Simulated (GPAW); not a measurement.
# B20 MnSi a0p94: which magnetic order is lowest

Aim: find out whether B20 MnSi a0p94 carries moments, and which collinear order costs least.

Calculated with GPAW 26.7.0; PBE; plane waves with GPAW's PAW setups, scalar-relativistic.

Experimental background.

“Magnetic molecular orbitals in MnSi” (2022, arxiv:2206.13699) reports for MnSi, cubic B20, by SQUID magnetometry (floating-zone single crystal): moment (saturated moment per Mn, field above 6000 Oe) 0.4 μB [Field-induced saturated moment from bulk magnetization of an itinerant magnet; the …].

## Step 1: The starting structure

Symmetry: P2_13, No. 198, cubic system. Conventional cell: a = 4.286 Å, b = 4.286 Å, c = 4.286 Å, α = 90.00°, β = 90.00°, γ = 90.00°. Nearest to Mn lie 7 Si at 2.17 to 2.39 Å. Si has 7 Mn at 2.17 to 2.39 Å nearest. B20 cell typed without a cited source, lattice constant scaled by 0.94, positions kept. Farther neighbours are not listed.

Coordinates:

```cif
data_structure
_symmetry_space_group_name_H-M 'P2_13'
_symmetry_Int_Tables_number 198
_cell_length_a 4.2864
_cell_length_b 4.2864
_cell_length_c 4.2864
_cell_angle_alpha 90.000
_cell_angle_beta 90.000
_cell_angle_gamma 90.000
_cell_volume 78.75
loop_
_atom_site_label
_atom_site_type_symbol
_atom_site_symmetry_multiplicity
_atom_site_Wyckoff_symbol
_atom_site_fract_x
_atom_site_fract_y
_atom_site_fract_z
_atom_site_occupancy
Mn1 Mn 4 a 0.13700 0.13700 0.13700 1
Si1 Si 4 a 0.84500 0.84500 0.84500 1
```

The cell is a made-up one and need not be a known phase.

## Step 2: Run 1 (ferro ++++)

Parallel moments need no larger cell; this start tests for a ferromagnetic state only.

order1.py reads:

```python
import json
import numpy as np
from ase import Atoms
from ase.parallel import paropen, parprint
from gpaw import GPAW

atoms = Atoms(['Mn', 'Mn', 'Mn', 'Mn', 'Si', 'Si', 'Si', 'Si'],
    cell=[[4.2864, 0.0, 0.0],
         [0.0, 4.2864, 0.0],
         [0.0, 0.0, 4.2864]],
    scaled_positions=[[0.137, 0.137, 0.137],
         [0.363, 0.863, 0.637],
         [0.863, 0.637, 0.363],
         [0.637, 0.363, 0.863],
         [0.845, 0.845, 0.845],
         [0.655, 0.155, 0.345],
         [0.155, 0.345, 0.655],
         [0.345, 0.655, 0.155]],
    pbc=True,
    magmoms=[2.0, 2.0, 2.0, 2.0, 0.0, 0.0, 0.0, 0.0])
atoms.calc = GPAW(mode={'name': 'pw', 'ecut': 450},
    xc='PBE',
    kpts={'size': (10, 10, 10), 'gamma': True},
    occupations={'name': 'fermi-dirac', 'width': 0.05},
    convergence={'density': 1e-05, 'energy': 1e-05},
    maxiter=200,
    mixer={'name': 'pulay', 'beta': 0.05, 'nmaxold': 8, 'weight': 50},
    symmetry={'tolerance': 1e-4},
    txt='order1.txt')
e = atoms.get_potential_energy(force_consistent=True)
res = {'free_energy': e, 'energy_sigma0': atoms.get_potential_energy(), 'fermi_energy': atoms.calc.get_fermi_level()}
res['moments'] = atoms.get_magnetic_moments().tolist()
res['total'] = atoms.get_magnetic_moment()
parprint('site moments (muB):', np.round(res['moments'], 3))
parprint(f"total moment: {res['total']:.3f} muB")
parprint(f'free energy: {e:.6f} eV')
atoms.calc.write('order1.gpw')
with paropen('results.json', 'w') as f:
    json.dump(res, f)
```

The run is started by

```console
> OMP_NUM_THREADS=1 mpirun -n 4 gpaw python order1.py > order1.log
```

Numbers of over 12 decimals in the logs are rounded to 6 here.

The program printed:

```text
site moments (muB): [ 0.598  0.598  0.598  0.598 -0.018 -0.018 -0.018 -0.018]
total moment: 2.342 muB
free energy: -62.153377 eV

--- order1.txt ---
Input parameters:
  mode=PW(ecut=450),
  convergence={'density': 1e-05, 'energy': 1e-05},
  kpts=MonkhorstPack(size=(10, 10, 10), gamma=True),
  maxiter=200,
  mixer=Pulay(name='pulay', nmaxold=8, beta=0.05, weight=50, sigma=0.015, g_ss=None),
  occupations=Occupations(name='fermi-dirac', width=0.05),
  symmetry=Symmetry(tolerance=0.0001),
  xc=XC(name='PBE')

Diagonalizing LCAO Hamiltonian
Converting LCAO to pw mode
    .----------.
   /|        Si|
  / |   Mn     |
 *  |    Mn    |
 |  Si      Mn |
 |  .--Si------.
 | /     Si   /
 |/Mn        /
 *----------*

Atoms  # Å, Bohr magnetons
|   | symbol |        x |        y |        z |    initial magnetic moments |
|---|--------|----------|----------|----------|-----------------------------|
| 0 |     Mn | 0.587237 | 0.587237 | 0.587237 | ( 0.0000,  0.0000,  2.0000) |
| 1 |     Mn | 1.555963 | 3.699163 | 2.730437 | ( 0.0000,  0.0000,  2.0000) |
| 2 |     Mn | 3.699163 | 2.730437 | 1.555963 | ( 0.0000,  0.0000,  2.0000) |
| 3 |     Mn | 2.730437 | 1.555963 | 3.699163 | ( 0.0000,  0.0000,  2.0000) |
| 4 |     Si | 3.622008 | 3.622008 | 3.622008 | ( 0.0000,  0.0000,  0.0000) |
| 5 |     Si | 2.807592 | 0.664392 | 1.478808 | ( 0.0000,  0.0000,  0.0000) |
| 6 |     Si | 0.664392 | 1.478808 | 2.807592 | ( 0.0000,  0.0000,  0.0000) |
| 7 |     Si | 1.478808 | 2.807592 | 0.664392 | ( 0.0000,  0.0000,  0.0000) |

Unit cell  # Å
| periodic |        x |        y |        z |  lengths |    angles |
|----------|----------|----------|----------|----------|-----------|
|      yes | 4.286400 | 0.000000 | 0.000000 | 4.286400 | 90.000000 |
|      yes | 0.000000 | 4.286400 | 0.000000 | 4.286400 | 90.000000 |
|      yes | 0.000000 | 0.000000 | 4.286400 | 4.286400 | 90.000000 |

Number of symmetries: 3

BZ-sampling:
  Number of BZ points: 1000
  Number of IBZ points: 172

  Monkhorst-Pack size: [10, 10, 10]
  Monkhorst-Pack shift: [0.05, 0.05, 0.05]

K-points  # in reciprocal-cell coordinates
|     |                                coordinates |     weight |
|-----|--------------------------------------------|------------|
|   0 | (  0.00000000,   0.00000000,   0.00000000) | 0.00100000 |
|   1 | (  0.10000000,   0.00000000,  -0.10000000) | 0.00600000 |
|   2 | (  0.10000000,   0.00000000,   0.00000000) | 0.00600000 |
|   3 | (  0.10000000,   0.10000000,  -0.10000000) | 0.00600000 |
|   4 | (  0.10000000,   0.10000000,   0.00000000) | 0.00600000 |
|   5 | (  0.10000000,   0.10000000,   0.10000000) | 0.00200000 |
|   6 | (  0.20000000,  -0.10000000,  -0.20000000) | 0.00600000 |
|   7 | (  0.20000000,  -0.10000000,  -0.10000000) | 0.00600000 |
|   8 | (  0.20000000,  -0.10000000,   0.00000000) | 0.00600000 |
|   9 | (  0.20000000,  -0.10000000,   0.10000000) | 0.00600000 |
| ... |                                            |            |
| 171 | (  0.50000000,   0.50000000,   0.50000000) | 0.00100000 |

Plane wave coefficients: 1743
Cutoff: 450.000000 eV

Spin-components: 2 (collinear spins)
Bands:           55
Projectors:      44
Spin-degeneracy: 1
Datatype:        complex128

Parallelization:
  kpt:    4
  domain: 1
  band:   1

Density:
  Valence electrons: 76.0
  Components: 2
  Grid points: [21 21 21]
  Charge: 0.0  # |e|

Potential:
  Grid points: [21 21 21]

species:
  Mn:
    name:    Manganese
    Z:       25.0
    valence: 15
    core:    10
    charge:  0.0  # [|e|]
    compensation charges:
      type: gauss
      rc: 0.38  # [Å]
      lmax: 2
    cutoffs:
      filter: 2.14  # [Å]
      core: 0.86  # [Å]
    projectors
    | kind |    occ | energy [eV] | rcut [Å] |
    |------|--------|-------------|----------|
    |   3s |  2.000 |     -85.859 |    1.275 |
    |   4s |  2.000 |      -5.106 |    1.275 |
    |   3p |  6.000 |     -54.597 |    1.281 |
    |   4p |  0.000 |      -1.371 |    1.281 |
    |   3d |  5.000 |      -6.771 |    1.138 |
    |    d |        |      20.441 |    1.138 |

    Using partial waves for Mn as LCAO basis

  Si:
    name:    Silicon
    Z:       14.0
    valence: 4
    core:    10
    charge:  0.0  # [|e|]
    compensation charges:
      type: gauss
      rc: 0.33  # [Å]
      lmax: 2
    cutoffs:
      filter: 1.86  # [Å]
      core: 2.06  # [Å]
    projectors
    | kind |    occ | energy [eV] | rcut [Å] |
    |------|--------|-------------|----------|
    |   3s |  2.000 |     -10.812 |    1.058 |
    |   3p |  2.000 |      -4.081 |    1.058 |
    |    s |        |      16.399 |    1.058 |
    |    p |        |      23.130 |    1.058 |
    |    d |        |       0.000 |    1.058 |

    Using partial waves for Si as LCAO basis

Reference energy: -157601.729292  # eV

eigensolver:
  PPCG
  Converge bands: occupied
  niter=2

density mixing:
  Pulay-Mixer
  Linear mixing parameters: 0.05
  Old densities: 8
  Fourier metric: weight=50, sigma=0.015

occupation numbers:
  Fermi-Dirac:
    width: 0.0500  # eV

poisson solver:
  ecut: 3600.000000  # eV

xc functional:
  name: PBE with 2 nearest neighbor stencil

convergence criteria:
- Maximum integral of absolute [dens]ity change: 1e-05 electrons / valence electron
- Maximum [total energy] change in last 3 cyles: 1e-05 eV / valence electron
- Maximum integral of absolute [eigenst]ate change: 4e-08 eV^2 / valence electron
maximum number of iterations: 200

SCF iterations
|iter     |      energy | eigst |  dens |  magmom |
|---------|-------------|-------|-------|---------|
|iter:   1|       0s |  -61.213935 | +0.87 |       |  +8.0181|
|iter:   2|      12s |  -61.545747 | -0.96 | -1.06 |  +7.8422|
|iter:   3|      25s |  -61.517278 | -2.42 | -1.07 |  +7.5896|
|iter:   4|      38s |  -61.928587 | -1.30 | -1.10 |  +5.2861|
|iter:   5|      51s |  -61.861966 | -2.16 | -1.52 |  +5.4379|
|iter:   6|      64s |  -62.175963 | -2.14 | -1.48 |  +4.6738|
|iter:   7|      77s |  -62.134518 | -2.68 | -1.49 |  +4.0596|
|iter:   8|      90s |  -62.082201 | -2.83 | -1.69 |  +3.9597|
|iter:   9|     103s |  -62.113488 | -2.85 | -1.88 |  +3.2086|
|iter:  10|     116s |  -62.120755 | -3.43 | -2.29 |  +2.8417|
|iter:  11|     128s |  -62.117979 | -4.38 | -2.42 |  +2.9459|
|iter:  12|     141s |  -62.126898 | -3.29 | -2.37 |  +2.6351|
|iter:  13|     154s |  -62.127252 | -4.71 | -2.90 |  +2.6009|
|iter:  14|     167s |  -62.128105 | -3.97 | -2.92 |  +2.4515|
|iter:  15|     180s |  -62.128046 | -5.32 | -3.31 |  +2.4276|
|iter:  16|     193s |  -62.128073c| -6.42 | -3.31 |  +2.4348|
|iter:  17|     206s |  -62.128129c| -5.94 | -3.33 |  +2.4442|
|iter:  18|     219s |  -62.127887c| -4.83 | -3.40 |  +2.3699|
|iter:  19|     232s |  -62.127821c| -6.09 | -3.80 |  +2.3573|
|iter:  20|     245s |  -62.127703c| -6.07 | -3.89 |  +2.3346|
|iter:  21|     258s |  -62.127784c| -6.36 | -4.11 |  +2.3466|
|iter:  22|     267s |  -62.127777c| -7.76c| -4.33 |  +2.3450|
|iter:  23|     273s |  -62.127780c| -7.69c| -4.40 |  +2.3447|
|iter:  24|     279s |  -62.127784c| -7.73c| -4.49 |  +2.3450|
|iter:  25|     288s |  -62.127777c| -7.81c| -4.57 |  +2.3437|
|iter:  26|     294s |  -62.127771c| -7.93c| -4.73 |  +2.3425|
|iter:  27|     300s |  -62.127768c| -8.06c| -4.88 |  +2.3419|
|iter:  28|     306s |  -62.127768c| -8.39c| -5.14c|  +2.3418|

Converged in 28 steps
Energy contributions relative to reference atoms: (reference = -157601.729292)

Energy contributions:
  Kinetic:         102.991944
  Coulomb:         -75.422960
  Zero:              0.770009
  External:          0.000000
  Xc:              -90.441151
  Entropy:          -0.051220
  Spinorbit:         0.000000
  ----------------------------
  Free energy:     -62.153377
  Extrapolated:    -62.127768

dipole moment: (-0.000011, -0.000011, -0.000011)  # |e|*Ang

Total magnetic moment: (0.000000, 0.000000, 2.341824)

Local magnetic moments
|        x |        y |         z |
|----------|----------|-----------|
| 0.000000 | 0.000000 |  0.597893 |  # Mn   0
| 0.000000 | 0.000000 |  0.597893 |  # Mn   1
| 0.000000 | 0.000000 |  0.597893 |  # Mn   2
| 0.000000 | 0.000000 |  0.597893 |  # Mn   3
| 0.000000 | 0.000000 | -0.017647 |  # Si   4
| 0.000000 | 0.000000 | -0.017647 |  # Si   5
| 0.000000 | 0.000000 | -0.017647 |  # Si   6
| 0.000000 | 0.000000 | -0.017647 |  # Si   7

Fermi level: 13.027
Eigenvalues  # (at kpt = [0.000, 0.000, 0.000])
| band index |      eig [eV] | occ [0-1] |      eig [eV] | occ [0-1] |
|------------|---------------|-----------|---------------|-----------|
|          0 |       -66.172 |     1.000 |       -65.514 |     1.000 |
|        ... |               |           |               |           |
|         29 |        10.237 |     1.000 |        10.551 |     1.000 |
|         30 |        10.237 |     1.000 |        10.551 |     1.000 |
|         31 |        10.237 |     1.000 |        10.551 |     1.000 |
|         32 |        10.932 |     1.000 |        11.229 |     1.000 |
|         33 |        10.932 |     1.000 |        11.229 |     1.000 |
|         34 |        10.932 |     1.000 |        11.229 |     1.000 |
|         35 |        12.981 |     0.717 |        13.589 |     0.000 |
|         36 |        12.981 |     0.717 |        13.589 |     0.000 |
|         37 |        12.981 |     0.717 |        13.589 |     0.000 |
|         38 |        13.127 |     0.120 |        13.917 |     0.000 |
|         39 |        13.127 |     0.120 |        13.917 |     0.000 |
|         40 |        14.422 |     0.000 |        14.871 |     0.000 |
|         41 |        14.422 |     0.000 |        14.871 |     0.000 |
|         42 |        14.422 |     0.000 |        14.871 |     0.000 |
|         43 |        17.166 |     0.000 |        17.437 |     0.000 |
|        ... |               |           |               |           |
|         54 |        21.071 |     0.000 |        21.258 |     0.000 |

No gap
No difference between direct/indirect transitions
```

The job ended after 5.5 min (4 MPI ranks of Arm Neoverse V2, shared host; peak memory 1.3 GiB; 22 min of CPU time).

Spin moment in the augmentation sphere by atom:

```
atom  spin moment in the augmentation sphere (μB)
 Mn1                                        0.598
 Mn2                                        0.598
 Mn3                                        0.598
 Mn4                                        0.598
 Si5                                       -0.018
 Si6                                       -0.018
 Si7                                       -0.018
 Si8                                       -0.018
```

Read from the output:

| Property | Result |
| --- | --- |
| magnetization | 2.342 μB |
| final state | ferromagnetic |

After 28 cycles the largest moment stands at 0.598 μB.

[end of part 1 of 2]

[Logs and program files are shortened in this print: banners, set-up blocks, solver, clock and traceback lines can be left out without a mark of their own.]

[Logs are printed without paths, hosts, clocks, repeated set-up lines and the standing remarks that a program may print on its own settings, such as how far it seeks lower states.]

[Hosts, paths, dates, database ids (printed as entryN), source tags and the programs' standing remarks are cut or masked in the printed files.]

[Where a cell is said to come from a database of computed structures, the database is the Materials Project.]
